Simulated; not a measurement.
# The (100) face of fcc Al (6-atom slab): surface electronic structure, part 3 of 3

Wanted: the bands by layer, the work function or ionisation potential, and valence spectra of the (100) face of fcc Al (6-atom slab).

What experiments report for this system:
- Work function, clean Al(100): 4.41 eV (quoted literature experimental value). Quoted in “Microstructure, Corrosion and Mechanical Properties of TiC Particles/Al-5Mg Composite Fillers for Tungsten Arc Welding of 5083 Aluminum Alloy”, 2019, pmc:6766326.
- Band energy, surface-state band bottom at Gamma-bar, energy below Fermi level: 2.76 eV (angle-resolved UPS (He I); sputtered and annealed clean single-crystal surface; Band bottom from a parabolic fit to the photoemission dispersion; Table II credits the experimental values to ref. 10). Quoted in “Theoretical analysis of the electronic structure of the stable and metastable c(2x2) phases of Na on Al(001): Comparison with angle-resolved ultra-violet photoemission spectra”, 1998, arxiv:cond-mat/9808012.

DFT, PBEsol, plane-wave PAW, default files, scalar-relativistic.

So far, work function, upper face (eV): step 3 (relaxing the atoms) 4.32; step 4 (bands by layer) 4.33.

### Step 5. A slab without images along the normal

Cutting the Coulomb interaction along the normal removes the images by another route.

Input file input.yaml:

```yaml
crystal:
  lattice:
    - [2.8635066922, 0.0, 0.0]
    - [-2.8635066922, 2.8635066922, 0.0]
    - [0.0, 0.0, 24.124025]
  atoms:
    - { symbol: Al, position: [1.0, 1.0, 0.7085210154] }
    - { symbol: Al, position: [1.0, 0.5, 0.624526187] }
    - { symbol: Al, position: [1.0, 1.0, 0.541966567] }
    - { symbol: Al, position: [1.0, 0.5, 0.458033433] }
    - { symbol: Al, position: [1.0, 1.0, 0.375473813] }
    - { symbol: Al, position: [1.0, 0.5, 0.2914789846] }
  periodic: [true, true, false]
kpoints:
  mp_grid: { grid: [18, 18, 1] }
scf:
  occupations: { method: fermi_dirac, width: 0.05 }
  n_extra_bands: 8
hamiltonian:
  xc: pbesol
  pseudopotentials: { kind: paw }
output:
  forces: true
  write_potential: true
  volumetric_format: []
  dos:
    projected: true
    de: 0.05
    e_range: [-30, 12]
    method: { smearing: { sigma: 0.15, scheme: gaussian } }
```

Command:

```bash
$ dft run input.yaml --threads 2 --pin off --max-ram 4096MiB --backend cpu --events-out ev --progress --plain --runs-dir out
```

Wall time 14 s (2 threads of Arm Neoverse V1, shared host); peak memory 0.68 GiB.

This step gave:

```yaml
fermi_energy: -4.325 eV
```

The DOS has structure finer than the step of the table below, so its rows give means over 0.5 eV, whole bins alone (the curve runs from -12.7 to 1.57 eV). Peaks (eV: height): total -6.33: 1.88, -5.53: 2.22, -3.12: 2.64, -2.42: 2.89, -1.32: 2.87, 0.38: 2.89, 1.07: 3.30; Al 3p -5.53: 1.45, -3.12: 1.74, -2.33: 1.93, -1.23: 1.98, -0.23: 1.91, 0.47: 2.00, 1.07: 2.18; Al 3s -5.53: 0.759, -4.83: 0.671, -3.12: 0.866, -2.42: 0.933, -1.32: 0.819, 0.17: 0.812, 1.07: 0.879.

Table of DOS by E, zero at the Fermi level; means over each step; values in states/eV/cell:

```
E (eV)   total   Al 3p   Al 3s
 -11.5  4.0e-5  5.5e-6  3.4e-5
 -11.0   0.108  0.0229  0.0850
 -10.5   0.377   0.140   0.237
 -10.0   0.662   0.323   0.338
  -9.5   0.720   0.409   0.310
  -9.0   0.951   0.571   0.377
  -8.5    1.00   0.628   0.372
  -8.0    1.11   0.717   0.389
  -7.5    1.41   0.912   0.495
  -7.0    1.40   0.913   0.479
  -6.5    1.50   0.982   0.507
  -6.0    1.38   0.908   0.462
  -5.5    1.95    1.27   0.666
  -5.0    1.74    1.14   0.581
  -4.5    1.85    1.21   0.624
  -4.0    1.84    1.24   0.586
  -3.5    2.11    1.35   0.727
  -3.0    2.32    1.55   0.733
  -2.5    2.40    1.60   0.750
  -2.0    2.32    1.67   0.603
  -1.5    2.49    1.74   0.690
  -1.0    2.70    1.86   0.754
  -0.5    2.38    1.70   0.598
   0.0    2.56    1.74   0.697
   0.5    2.68    1.84   0.700
   1.0    2.94    1.93   0.801
```

This run's widths, added to any smearing of the DOS itself: Gaussian 0.45 eV, Lorentzian 0.2 eV. The intensity by binding energy, zero at the Fermi level; values in % of the maximum within 13 eV:

```
binding energy (eV)  21.2 eV  60 eV  1253.6 eV  1486.7 eV  9251.7 eV
               -1.0     2.75   2.72       2.73       2.73       2.68
               -0.5     7.09   7.06       6.94       6.93       6.74
                0.0     46.5   46.5       44.8       44.6       43.0
                0.5     84.7   85.5       82.1       81.8       79.1
                1.0     98.1   98.5       97.8       97.8       96.5
                1.5     94.8   95.0       94.1       94.0       92.3
                2.0     90.7   90.7       89.5       89.3       87.2
                2.5     92.6   89.0       96.1       96.3       96.7
                3.0     89.9   84.4       95.0       95.4       96.7
                3.5     85.7   79.9       92.4       93.0       95.4
                4.0     75.1   68.1       80.4       80.9       82.4
                4.5     74.5   67.0       80.8       81.3       83.3
                5.0     71.6   64.1       77.7       78.2       80.1
                5.5     73.5   65.1       80.4       80.9       83.1
                6.0     60.4   53.1       65.9       66.4       68.2
                6.5     59.1   51.5       64.8       65.3       67.2
                7.0     56.7   49.1       62.5         63       65.0
                7.5     54.2   46.2       60.3       60.9       63.1
                8.0     45.3   37.8       50.9       51.4       53.6
                8.5     42.3   34.8       48.6       49.2       51.8
                9.0     38.4   30.6       45.4       46.0       49.2
                9.5     31.0   23.6       38.1       38.8       42.3
               10.0     27.7   20.1       36.3       37.1       41.5
               10.5     18.1   12.0       25.5       26.3       30.3
               11.0     7.44   4.78       11.0       11.3       13.3
               11.5        -   1.24       2.25       2.30       2.59
               12.0        -  0.728       1.15       1.17       1.28
               12.5        -  0.539      0.801      0.814      0.878
```

The planar mean, electrostatic potential oscillates, so the rows of the table below give means over windows of 2.05 Å about each position, cut where the curve ends. Its maxima inside the range that stand out by 2 % of the span (Å: eV): 8.1: -1.99, 10.1: -2.28, 12.0: -2.00, 14.1: -2.23, 16.1: -2.00. Its minima: 7.0: -5.91, 9.1: -6.07, 11.0: -6.04, 13.0: -6.05, 15.1: -6.07, 17.0: -5.91.

From the Fermi level. Table of planar mean, electrostatic potential by z; means over each step:

```
z (Å)  planar mean, electrostatic potential (eV)
 1.02                                       4.33
 3.07                                       4.32
 5.12                                       3.32
 7.17                                      -4.29
 9.22                                      -4.63
11.28                                      -4.56
13.32                                      -4.63
15.37                                      -4.60
17.42                                      -3.39
19.47                                       4.01
21.52                                       4.32
23.57                                       4.33
25.62                                       4.33
27.67                                       4.33
29.72                                       4.33
31.77                                       4.33
33.82                                       4.33
35.87                                       4.33
37.92                                       4.33
39.97                                       4.33
42.02                                       4.33
```

Spectra as before, but with a recipe of its own (widths, and in some runs the light), which changes peak heights and what is resolved: Gaussian 0.45 eV, Lorentzian 0.2 eV plus 0 times the binding energy, unpolarised light, analyser at 54.7°, emission 60° from the normal, Fermi edge at 20 K; some photon energies differ too.

The two runs compared:

```
                      quantity  this run  base run  difference
work function, upper face (eV)    4.3254    4.3255     -1.0e-4
work function, lower face (eV)    4.3254    4.3255     -1.0e-4
```

The work function move by 0.00 eV at most against the base run, and the converged energy is the same to the last digits.

### Step 6. Maps in the surface zone

Analysers record intensity over the zone at fixed energy, so the same weights are taken on a square grid of wave vectors.

Edit input.yaml of step 5 so:

```diff
@@ -12,3 +12,2 @@
     - { symbol: Al, position: [1.0, 0.5, 0.2914789846] }
-  periodic: [true, true, false]
 kpoints:
@@ -25,6 +24,18 @@
   volumetric_format: []
-  dos:
-    projected: true
-    de: 0.05
-    e_range: [-30, 12]
-    method: { smearing: { sigma: 0.15, scheme: gaussian } }
+  eigenstates:
+    kpoints:
+      - [0.1231538, 0.0, 0.0]
+      - [0.1962244, -0.0730705, 0.0]
+      - [0.2692949, -0.146141, 0.0]
+      - [0.3423654, -0.2192115, 0.0]
+      - [0.4154359, -0.2922821, 0.0]
+      - [0.4885064, -0.3653526, 0.0]
+      # [... 83 more points ...]
+      - [0.0, -0.0730705, 0.0]
+      - [0.0, 0.0, 0.0]
+    e_range: [-3.0, 1.5]
+    unfold:
+      supercell_matrix: [[1, 0, 0], [0, 1, 0], [0, 0, 1]]
+      layers:
+        axis: 3
+        edges: [0.124357, 0.416067, 0.43705, 0.56295, 0.583933, 0.875643]
```

Run time: 14 s. Hardware: 2 threads; peak memory 0.49 GiB; 27 s of CPU time.

This step gave:

* Fermi energy: 1.839 eV

A(k, E = +0.00 eV), top over kx and ky. Zero: Fermi level; centre [0, 0, 0]; axes [1, 0, 0], [0, 1, 0].

Ten even steps from '_' (0.02 eV⁻¹) to '@' (1.54 eV⁻¹):
```
____..==..__--..::::__________::::..--__..==..____
____::..--__==--++::____..____::++--==__--..::____
..::--....::__--::==..::::::..==::--__::....--::..
==....++++::--==--..==========..--==--::++++....==
..--..++==##--==..==..::--::..==..==--##==++..--..
____::::##++@@..==______________==..@@++##::::____
--==__----@@--++__::--==--==--::__++--@@----__==--
..----====..++======..::--::..======++..====----..
::++::--..==__==--++--......--++--==__==..--::++::
::::==..==__::==++::::..::..::::++==::__==..==::::
____..==..__--..--::__________::--..--__..==..____
____::==::__==::....__________....::==__::==::____
__..::==--__----..::__________::..----__--==::..__
____::==::__==::....__________....::==__::==::____
____..==..__--..--::__________::--..--__..==..____
::::==..==__::==++::::..::..::::++==::__==..==::::
::++::--..==__==--++--......--++--==__==..--::++::
..----====..++======..::--::..======++..====----..
--==__----@@--++__::--==--==--::__++--@@----__==--
____::::##++@@..==______________==..@@++##::::____
..--..++==##--==..==..::--::..==..==--##==++..--..
==....++++::--==--..==========..--==--::++++....==
..::--....::__--::==..::::::..==::--__::....--::..
____::..--__==--++::____..____::++--==__--..::____
____..==..__--..::::__________::::..--__..==..____
```
Columns: kx (Å⁻¹) from -1.92 to 1.92; rows upwards: ky (Å⁻¹) from -1.92 to 1.92.

A(k, E = -0.50 eV), top over kx and ky. Zero: Fermi level; centre [0, 0, 0]; axes [1, 0, 0], [0, 1, 0].

Ten even steps from '_' (0.02 eV⁻¹) to '@' (1.26 eV⁻¹):
```
____++..++__--++**..__________..**++--__++..++____
__..##....::__--::::__________::::--__::....##..__
++##==%%==++__::====##::::::##====::__++==%%==##++
....%%++::__**##++--..::==::..--++##**__::++%%....
++..==::##@@##**--..==--::--==..--**##@@##::==..++
__::++__@@**@@..::++__________++::..@@**@@__++::__
--____**##@@++++::__::++==++::__::++++@@##**____--
++--::##**..++**::++==--::--==++::**++..**##::--++
**::==++--::::::==::==******==::==::::::--++==::**
..::==--..++__++::++....::....++::++__++..--==::..
____##..==__::====..__________..====::__==..##____
____::::--__++--**..__________..**--++__--::::____
____::==::__==::**::__________::**::==__::==::____
____::::--__++--**..__________..**--++__--::::____
____##..==__::====..__________..====::__==..##____
..::==--..++__++::++....::....++::++__++..--==::..
**::==++--::::::==::==******==::==::::::--++==::**
++--::##**..++**::++==--::--==++::**++..**##::--++
--____**##@@++++::__::++==++::__::++++@@##**____--
__::++__@@**@@..::++__________++::..@@**@@__++::__
++..==::##@@##**--..==--::--==..--**##@@##::==..++
....%%++::__**##++--..::==::..--++##**__::++%%....
++##==%%==++__::====##::::::##====::__++==%%==##++
__..##....::__--::::__________::::--__::....##..__
____++..++__--++**..__________..**++--__++..++____
```
Columns: kx (Å⁻¹) from -1.92 to 1.92; rows upwards: ky (Å⁻¹) from -1.92 to 1.92.

Levels are drawn here with a half width of 0.2 eV, so heights of A(k,E) don't compare between steps with other widths.

In the map at +0.00 eV the intensity peaks 1.48 Å⁻¹ from the map's centre (the map runs past the first zone), and 44 % of the points pass 30 % of that peak; the grid step of 0.16 Å⁻¹ is coarse against sharp contours.

### Step 7. Results

```json
{
  "work function": "4.33 eV"
}
```

In words: The Fermi level of the (100) face of fcc Al (6-atom slab) lies 4.33 eV below the vacuum. No level with weight over 0.3 between −3.0 and 1.9 eV at the labelled points has over 36 % of its weight in the top region and under 6 % in the middle, the test used here for a surface state; levels near these limits can still be surface states of a thicker slab. At 21.2 eV the valence spectrum has its highest listed peaks within 10.8 eV at 1.2 eV (Al 3s), 2.4 eV (Al 3s) and 3.1 eV (Al 3s). At 1486.7 eV the valence spectrum has its highest listed peaks within 12.4 eV at 1.1 eV (Al 3s), 2.4 eV (Al 3s) and 3.1 eV (Al 3s). The shell named is the one with most of the intensity, cross sections included, not always the one with most states there. In the main run, from 1486.7 eV towards hard X-rays the Al 3s share grows by 11 points, as its cross section falls more slowly with photon energy than those of the shells it gains on. With Coulomb interaction cut along the normal, the work function stays within 0.02 eV. Against experiment, the work function is 4.33 eV here and 4.41 eV measured (quoted in “Microstructure, Corrosion and Mechanical Properties of TiC Particles/Al-5Mg Composite Fillers for Tungsten Arc Welding of 5083 Aluminum Alloy”, 2019, pmc:6766326), 0.08 eV lower in the calculation. Small or evenly spaced maxima in the DOS and spectra can be ripples of the k-mesh or the slab's few quantum-well levels. The slab's own atoms span 10.1 Å, so bulk bands appear as a few quantum-well levels, and states of the two faces can mix.

[Logs are printed without paths, hosts, clocks, repeated set-up lines and the standing remarks that a program may print on its own settings, such as how far it seeks lower states.]

[Hosts, paths, dates, database ids (printed as entryN), source tags and the programs' standing remarks are cut or masked in the printed files.]

[Maps of the electrostatic potential energy from the program leave out the sawtooth potential of an applied field or a dipole correction, so their vacuum need not be flat; work functions include it.]
